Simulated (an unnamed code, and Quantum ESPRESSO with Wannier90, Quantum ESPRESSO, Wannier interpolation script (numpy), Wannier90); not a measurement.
# CoO in the unnamed code and in Quantum ESPRESSO with Wannier90

The same cell of CoO goes through two programs. Which numbers are robust?

Program: unnamed code, and Quantum ESPRESSO with Wannier90. Level of theory: PBE, plane waves, spinors with spin–orbit coupling; Wannier interpolation. Results are calculated unless marked as measured.

### 1. Set-up

Symmetry: Fm-3m, No. 225, cubic system. Conventional cell: a = 4.263 Å, b = 4.263 Å, c = 4.263 Å, α = 90.00°, β = 90.00°, γ = 90.00°. Nearest to Co lie 6 O at 2.13 Å. O has 6 Co at 2.13 Å nearest. Farther neighbours and most contacts between anions are not listed.

The cell is taken from the Crystallography Open Database. 

### 2. SCF on spinors, the unnamed code

Anomalous and spin Hall currents need spin–orbit coupling here, so the states are spinors from the start. The run fixes the density and the energy scale for the windows of the Wannier step. With the coupling on, the direction of the moments lowers the symmetry and decides which components may be finite. A path through the zone is solved too, as a test for the model.

Starting order: parallel moments, majority spin along (0.00, 0.00, 1.00).

The input, input.yaml:

```yaml
crystal:
  lattice:
    - [0.0, 2.1315, 2.1315]
    - [2.1315, 0.0, 2.1315]
    - [2.1315, 2.1315, 0.0]
  atoms:
    - { symbol: Co, position: [0.0, 0.0, 0.0], spin: 3.0, spin_axis: [0.0, 0.0, 1.0] }
    - { symbol: O, position: [0.5, 0.5, 0.5] }
kpoints:
  mp_grid: { grid: [8, 8, 8] }
  band_path:
    path:
      - [0.0, 0.0, 0.0]
      - [0.5, 0.0, 0.5]
      - [0.625, 0.25, 0.625]
      - [0.375, 0.375, 0.75]
      - [0.0, 0.0, 0.0]
      - [0.5, 0.5, 0.5]
    npoints: 15
scf:
  occupations: { method: fermi_dirac, width: 0.05 }
  n_extra_bands: 7
  max_iter: 120
hamiltonian:
  xc: pbe
  pseudopotentials: { kind: nc_fr }
magnetization:
  noncollinear: true
  spin_orbit: true
basis:
  ecutwfc: 1040.0
output:
  write_bands: true
  eigenvalues: true
checkpoint:
  write: ck
```

On the command line:

```
> dft run input.yaml --threads 2 --pin off --max-ram 6144MiB --backend cpu --events-out ev --progress --plain --runs-dir out
```

Numbers of over 12 decimals in the logs are rounded to 6 here.

The log of the run:

```text
Warning: basis.ecutwfc = 1040 eV is below the records' recommended 1306.14654 eV, and the density's cutoff is lower with it unless basis.ecutrho_ratio is high enough to keep the records' density cutoff: compare with a run at a higher cutoff
scf.n_extra_bands = 7 over 23 filled bands (N_el = 23.0): the run solves 30 bands
Engine: dft, aarch64-unknown-linux-gnu
Pseudopotentials: kind: nc_fr
[...]
k-point 0: bands = [... 19 lower, 11.5431, 11.5600, 13.0142, 13.0404, 13.0813, 14.1742, 14.1915, 15.0652, ... 3 higher]
  k-point 1: bands = [... 19 lower, 11.9889, 12.0076, 13.2070, 13.2270, 13.3018, 14.6992, 14.7153, 16.0554, ... 3 higher]
  k-point 2: bands = [... 19 lower, 13.0362, 13.0579, 13.5475, 13.5590, 13.6438, 15.6708, 15.6867, 17.7405, ... 3 higher]
  k-point 58: bands = [... 19 lower, 11.8696, 11.8798, 11.9853, 14.2395, 14.3180, 14.6636, 15.0997, 19.9452, ... 3 higher]
[key lines of the parts left out:]
SCF converged after 13 iterations
Magnetization: |M| = 2.9702 μB,  M = (+0.0000, -0.0000, +2.9702) μB
Free energy (F): -4612.546295 eV
Fermi energy:    14.135941 eV
```

Elapsed: 23 s, on 2 threads of Arm Neoverse V2, shared host; peak memory 0.45 GiB.

This step gave:

| Property | Result |
| --- | --- |
| Fermi energy | 14.14 eV |
| magnetization | 2.970 μB |

The run ends ferromagnetic, in the typed pattern.

The cutoff lies under the one recommended for these potentials, to save time; total energies need not be converged at it.

### 3. Wannier functions

Hall sums need up to millions of k-points, far too many to solve directly. Wannier functions carry the Hamiltonian from a coarse mesh to any point. States in the frozen window are kept exactly on the mesh, and the wide outer window gives the s and p orbitals states to project on.

Trial orbitals: Co 4s, Co 3d, O 2s and O 2p (20 spinor functions). The windows are counted from the Fermi energy of the run before: outer to 13.9 eV above it, frozen to 1.1 eV.

input.yaml, the sections that differ from step 2:

```yaml
kpoints:
  mp_grid: { grid: [8, 8, 8] }
checkpoint:
  read: ck
  post_process_only: true
output:
  wannier:
    kmesh: [6, 6, 6]
    projections:
      - { species: Co, l: s, shell: 4 }
      - { species: Co, l: d, shell: 3 }
      - { species: O, l: s, shell: 2 }
      - { species: O, l: p, shell: 2 }
    seedname: w
    disentanglement: { window: [-6.23, 28.06], frozen_window: [-6.23, 15.22] }
# crystal, scf, hamiltonian, magnetization, basis: as in step 2
```

The log of the run:

```text
[...]
Crystal: 2 atoms, lattice volume = 19.368 Å³
Basis set: ecut = 1040 eV, 1459 PW (Γ)
Bands: 30, of which v1, the nominal top of the filled ones, is band 23 counted from 1 (22 counted from 0)
Symmetry: 8 space group operations + 8 with time reversal
[...]
k-points: 59 of 512 (time reversal used)
Projection manifold: j_resolved (fully-relativistic pseudo-atomic orbitals)
[...]
--- Band table (eV; the first three rows and the last of 59) ---
  k-point 0: bands = [... 19 lower, 11.5431, 11.5600, 13.0142, 13.0404, 13.0813, 14.1742, 14.1915, 15.0652, ... 3 higher]
  k-point 1: bands = [... 19 lower, 11.9889, 12.0076, 13.2070, 13.2270, 13.3018, 14.6992, 14.7153, 16.0554, ... 3 higher]
  k-point 2: bands = [... 19 lower, 13.0362, 13.0579, 13.5475, 13.5590, 13.6438, 15.6708, 15.6867, 17.7405, ... 3 higher]
  k-point 58: bands = [... 19 lower, 11.8696, 11.8798, 11.9853, 14.2395, 14.3180, 14.6636, 15.0997, 19.9452, ... 3 higher]
[key lines of the parts left out:]
Magnetization: |M| = 2.9702 μB,  M = (+0.0000, +0.0000, +2.9702) μB
Free energy (F): -4612.546295 eV
Fermi energy:    14.135941 eV
```

It took 27 s on 2 threads; peak memory 0.74 GiB.

The run warns that some states missed the solver's threshold; the test on the path below shows whether that reached the model.

The run wrote the overlaps, projections and energies for the next step.

### 4. Sums over the zone

The Berry curvature peaks sharply where spin–orbit coupling splits states near the Fermi energy, so the sum is repeated on finer meshes, and a temperature smooths the occupation step.

A script picks the subspace from the projections, lowers the spread by a short descent, and takes spin and orbital operators from the orthonormalised projections. Pairs of states closer than 0.02 eV are damped in the spin and orbital sums (the key broadening serves the optics alone). Meshes are rounded to multiples of the Wannier mesh, and the results are averaged over the point group, which imposes its zeros and equalities. The tops of the windows are set anew from the energies on the Wannier mesh. Vectors are given as (σ_yz, σ_zx, σ_xy). The axis is that of the majority spin, which the programs print as a positive magnetization (up less down electrons); the magnetic moment of electrons points against their spin, so papers that count along it give the other sign.

The input, berry.in:

```
seed = w
model = projections
fermi_energy = 14.13594
temperature = 200
threads = 2
electrons = 15
moments = 0.000 0.000 2.537  -0.000 -0.000 0.653
meshes = 30 30 30  66 66 66  102 102 102
reduce_mesh = true
outer_window = -6.23 28.00
frozen_window = -6.23 15.47
subspace_iterations = 15
spread_steps = 150
start = atomic
broadening = 0.1
plane = -0.5 -0.0 -0.5  1 0 0  0 0 1
plane_points = 61
node_window = 0.2
node_mesh = 14
tight_binding_limit = true
bands_file = bands.tsv
path = 0 0 0  0.5 0 0.5  0.625 0.25 0.625  0.375 0.375 0.75  0 0 0  0.5 0.5 0.5
check_window = 1.33
```

On the command line:

```
> python berry.py berry.in
```

The log of the run:

```text
Wannier interpolation of Berry-phase quantities

 bands 34, functions 20, k-points 216 (6 6 6), neighbours 8
 states in the outer window: 20 to 25; frozen: 16 to 19
 subspace: Omega_I = 11.9941 A^2 after 15 iterations; least singular value of the projections 4.25e-01; spread descent 17 steps; share on the trial orbitals 0.9943
 total spread 14.0064 A^2
   n      centre (A)                     spread (A^2)
   1    0.0000    0.0000    0.0000     1.8332
   2    0.0000    0.0000    0.0000     1.9188
   3    0.0000    0.0000    0.0000     0.4112
   4    0.0000    0.0000    0.0000     0.4520
   5    0.0000    0.0000    0.0000     0.4727
   6    0.0000    0.0000    0.0000     0.5388
[...]
sums are averaged over 16 operations of the point group (8 with time reversal)
 Fermi level of the model for 15 electrons at 200 K: 14.1395 eV (+4 meV from the typed one)

 bands on the path within 1.33 eV of the Fermi level: miss against the run's own, r.m.s. 5.3 meV, largest 47 meV (713 levels)
 model ready after 8 s

 anomalous Hall conductivity at the Fermi level (S/cm)
   mesh            T = 0: yz          zx          xy    |  T: yz          zx          xy       seconds   points summed
   30   30   30          0.0         0.0     -1028.9  |         0.0         0.0      -945.0       8.2     27000
   66   66   66          0.0         0.0     -1030.9  |         0.0         0.0      -947.1       8.2     27216
  102  102  102          0.0         0.0     -1033.8  |         0.0         0.0      -945.5      26.8     87480
 mesh 30 30 30: spin Hall z:xy x:yz y:zx    -476.2       4.9      23.8; orbital    -778.3    -916.6    -958.9; Nernst   0.000   0.000   1.913
 mesh 66 66 66: spin Hall z:xy x:yz y:zx    -476.7       4.9      23.7; orbital    -778.2    -916.4    -959.5; Nernst   0.000   0.000   1.889
 mesh 102 102 102: spin Hall z:xy x:yz y:zx    -476.3       4.8      23.8; orbital    -778.8    -916.7    -959.4; Nernst   0.000   0.000   1.912
 without the off-diagonal position elements, mesh 66 66 66, at T:         0.0         0.0      -950.8
 largest part removed by the averaging on the shifted mesh 30 30 30 (noise of model and mesh): ahc 1, shc 1, ohc 12

 at the Fermi level, T = 200 K: states below 15.000, density of states 3.301 /eV a cell
 anomalous Nernst conductivity yz zx xy (A/(m K)):     0.000     0.000     1.912
 plasma energies xx yy zz (eV):    2.189    2.189    2.238
 spin moment of the model (muB):    0.000    0.000    2.997
 orbital moment about the atoms (muB):   0.0000   0.0000   0.2113
 spin Hall conductivity ((hbar/e) S/cm); rows current, columns field
   x         0.0        0.0        0.0
             0.0        0.0        4.8
             0.0      -23.8        0.0
   y         0.0        0.0       -4.8
             0.0        0.0        0.0
            23.8        0.0        0.0
   z         0.0     -476.3        0.0
           476.3        0.0        0.0
             0.0        0.0        0.0
 orbital (atom-centred) Hall conductivity ((hbar/e) S/cm); rows current, columns field
   x         0.0        0.0        0.0
             0.0        0.0     -916.7
             0.0      959.4        0.0
   y         0.0        0.0      916.7
             0.0        0.0        0.0
          -959.4        0.0        0.0
   z         0.0     -778.8        0.0
           778.8        0.0        0.0
             0.0        0.0        0.0
[...]
curvature map on 61 x 61 points: largest |Omega| x y z (A^2)      105.0       37.2      101.7

 touching points of neighbouring bands within 0.2 eV: 40 found (5 s; the search isn't exhaustive)
    k (fractional)              lower band  E-EF (eV)  Chern number
   0.4445  -0.0555  -0.5000       15       0.127 line or unresolved
  -0.0555   0.4445  -0.5000       15       0.127 line or unresolved
   0.0555  -0.4445  -0.5000       15       0.127 line or unresolved
  -0.4445   0.0555  -0.5000       15       0.127 line or unresolved
   0.4220  -0.1901  -0.1923       14      -0.199 line or unresolved
  -0.1901   0.4220  -0.1923       14      -0.199 line or unresolved
  -0.0151  -0.0151  -0.0025       17       0.053 line or unresolved
   0.0140   0.0140   0.0004       17       0.053 line or unresolved
  -0.3858   0.4220  -0.3879       14      -0.199 line or unresolved
   0.4220  -0.3858  -0.3879       14      -0.199 line or unresolved
  -0.3858   0.0022   0.1923       14      -0.199 line or unresolved
   0.0022  -0.3858   0.1923       14      -0.199 line or unresolved
  -0.1242   0.2183   0.0941       15      -0.146 line or unresolved
   0.2183  -0.1242   0.0941       15      -0.146 line or unresolved
   0.1901  -0.0022  -0.3879       14      -0.199 line or unresolved
  -0.0022   0.1901  -0.3879       14      -0.199 line or unresolved
  -0.1901   0.0022   0.3879       14      -0.199 line or unresolved
   0.0022  -0.1901   0.3879       14      -0.199 line or unresolved
  -0.0022   0.3858  -0.1923       14      -0.199 line or unresolved
   0.3858  -0.0022  -0.1923       14      -0.199 line or unresolved
  -0.2136  -0.1215  -0.3351       15      -0.165 line or unresolved
  -0.1215  -0.2136  -0.3351       15      -0.165 line or unresolved
  -0.2426   0.1409  -0.1017       15      -0.060 line or unresolved
   0.1409  -0.2426  -0.1017       15      -0.060 line or unresolved
   0.2390   0.1378   0.3768       15      -0.072 line or unresolved
   0.1378   0.2390   0.3768       15      -0.072 line or unresolved
  -0.1502  -0.2513  -0.4015       15      -0.034 line or unresolved
  -0.2513  -0.1502  -0.4015       15      -0.034 line or unresolved
   0.1835   0.2622   0.4458       15      -0.004 line or unresolved
   0.2622   0.1835   0.4458       15      -0.004 line or unresolved
   0.2229  -0.1268   0.0961       15      -0.128 line or unresolved
  -0.1268   0.2229   0.0961       15      -0.128 line or unresolved
  -0.4220   0.1901   0.1923       14      -0.199 line or unresolved
   0.1901  -0.4220   0.1923       14      -0.199 line or unresolved
  -0.2399  -0.2377  -0.4776       15      -0.017 line or unresolved
  -0.2377  -0.2399  -0.4776       15      -0.017 line or unresolved
   0.2611   0.1958   0.4570       15      -0.005 line or unresolved
   0.2101  -0.2572  -0.0471       15      -0.009 line or unresolved
  -0.2572   0.2101  -0.0471       15      -0.009 line or unresolved
  -0.2214   0.2520   0.0306       15      -0.013 line or unresolved

 done after 64 s
```

It took 64 s on 2 threads; peak memory 0.36 GiB; 2 min of CPU time.

The model follows the run's bands within 1.33 eV of the Fermi energy to 5.3 meV r.m.s. and 47 meV at worst, inside the 50 and 400 meV that were set as limits.

On the meshes from coarse to fine the Hall conductivity along the spin axis at 200 K reads -945, -947 and -945 S/cm. The last step changes it by under 1 %, so at the Fermi energy the sum has settled for this model.

On the meshes from coarse to fine the spin Hall component z:xy at 200 K reads -476, -477 and -476 (hbar/e) S/cm. The last step changes it by under 1 %, so at the Fermi energy the sum has settled for this model.

T = 200 K, mesh [102, 102, 102]; the frozen window ends at +1.3 eV, and values beyond are untested. The anomalous Hall conductivity, xy by shift of the Fermi energy, zero at the neutral filling:

shift of the Fermi energy (eV), anomalous Hall conductivity, xy (S/cm) and a bar from the least value:
```
    -1.50         -3 #########################
    -1.40         16 ##########################
    -1.35          8 ##########################
    -1.25          4 #########################
    -1.20         -5 #########################
    -1.10         17 ##########################
    -1.00         73 ###########################
    -0.95         58 ###########################
    -0.85        -12 #########################
    -0.75        -53 ########################
    -0.70        -62 ########################
    -0.60        -48 ########################
    -0.55        -26 #########################
    -0.45         38 ##########################
    -0.35        170 ##############################
    -0.30        176 ##############################
    -0.20        -76 #######################
    -0.10       -402 ###############
    -0.05       -615 #########
     0.00       -946 
     0.05       -954 
     0.10       -793 ####
     0.20        -56 ########################
     0.30         18 ##########################
     0.35         22 ##########################
     0.45         30 ##########################
     0.55         34 ##########################
     0.60         39 ##########################
     0.70         43 ##########################
     0.75         48 ###########################
     0.85         58 ###########################
     0.95         71 ###########################
     1.00         93 ############################
     1.10        135 #############################
     1.20         54 ###########################
     1.25         48 ###########################
     1.35         33 ##########################
     1.40         42 ##########################
     1.50          7 ##########################
```

T = 200 K, mesh [102, 102, 102]; the frozen window ends at +1.3 eV, and values beyond are untested. Table of spin Hall conductivity, z:xy by shift of the Fermi energy, zero at the neutral filling:

shift of the Fermi energy (eV), spin Hall conductivity, z:xy ((hbar/e) S/cm) and a bar from the least value:
```
    -1.50        -28 #########################
    -1.40        -32 ########################
    -1.35        -29 #########################
    -1.25        -26 #########################
    -1.20        -22 #########################
    -1.10          2 ##########################
    -1.00         38 ############################
    -0.95         34 ############################
    -0.85         17 ###########################
    -0.75         -1 ##########################
    -0.70         -6 ##########################
    -0.60         -5 ##########################
    -0.55          0 ##########################
    -0.45         25 ############################
    -0.35         62 ##############################
    -0.30         71 ##############################
    -0.20         -2 ##########################
    -0.10       -204 ###############
    -0.05       -317 #########
     0.00       -476 
     0.05       -482 
     0.10       -403 ####
     0.20        -35 ########################
     0.30          2 ##########################
     0.35          4 ##########################
     0.45          6 ###########################
     0.55          8 ###########################
     0.60         10 ###########################
     0.70         12 ###########################
     0.75         14 ###########################
     0.85         18 ###########################
     0.95         24 ###########################
     1.00         28 ############################
     1.10         32 ############################
     1.20         12 ###########################
     1.25          7 ###########################
     1.35          2 ##########################
     1.40         -2 ##########################
     1.50         -6 ##########################
```

### 5. Self-consistent run, Quantum ESPRESSO

The second program starts from the same cell and the same pattern of moments (typed as fractions of the valence charge, somewhat larger).

Starting order: parallel moments, majority spin along (0.00, 0.00, 1.00).

The input, scf.in:

```
&control
  calculation = 'scf', prefix = 'w', outdir = './tmp', pseudo_dir = './pseudo'
/
&system
  ibrav = 0, nat = 2, ntyp = 2
  ecutwfc = 82
  occupations = 'smearing', smearing = 'fd', degauss = 0.003675
  nbnd = 31
  noncolin = .true., lspinorb = .true.
  starting_magnetization(1) = 0.265, angle1(1) = 0.0000, angle2(1) = 0.0000
/
&electrons
  conv_thr = 1e-09, mixing_beta = 0.4, mixing_mode = 'plain', electron_maxstep = 100
/
CELL_PARAMETERS angstrom
 0.00000000 2.13150000 2.13150000
 2.13150000 0.00000000 2.13150000
 2.13150000 2.13150000 0.00000000
ATOMIC_SPECIES
 Co 1.0 Co.upf
 O 1.0 O.upf
ATOMIC_POSITIONS crystal
 Co 0.00000000 0.00000000 0.00000000
 O 0.50000000 0.50000000 0.50000000
K_POINTS automatic
 8 8 8 0 0 0
```

On the command line:

```
> OMP_NUM_THREADS=1 mpirun -n 2 pw.x -nk 2 -in scf.in > scf.out
```

The log of the run:

```text
[excerpt: banner, timings and solver notes left out]
Program PWSCF v.7.5 starts
     bravais-lattice index     =            0
     lattice parameter (alat)  =       5.6964  a.u.
     unit-cell volume          =     130.7021 (a.u.)^3
     number of atoms/cell      =            2
     number of atomic types    =            2
     number of electrons       =        23.00
     number of Kohn-Sham states=           31
[...]
Called by *egterg:
     Called by h_psi:
     General routines
     Parallel routines
=------------------------------------------------------------------------------=
   JOB DONE.
=------------------------------------------------------------------------------=
=------------------------------------------------------------------------------=
   JOB DONE.
=------------------------------------------------------------------------------=
[key lines of the parts left out:]
total magnetization       =     0.00    -0.00     2.97 Bohr mag/cell
!    total energy              =    -339.02279089 Ry
the Fermi energy is    14.1377 ev
convergence has been achieved in  13 iterations
```

Read from the output:

* Fermi energy: 14.14 eV
* magnetization: 0, 0, 2.97 μB
* absolute magnetization: 2.99 μB

The run ends ferromagnetic, in the typed pattern.

[end of part 1 of 2]

[Logs and program files are shortened in this print: banners, set-up blocks, solver, clock and traceback lines can be left out without a mark of their own.]

[Logs are printed without paths, hosts, clocks, repeated set-up lines and the standing remarks that a program may print on its own settings, such as how far it seeks lower states.]

[Hosts, paths, dates, database ids (printed as entryN), source tags and the programs' standing remarks are cut or masked in the printed files.]

[Where a cell is said to come from a database of computed structures, the database is the Materials Project.]

[Lattice constants of own cells that a recipe calls measured were typed without a cited source.]
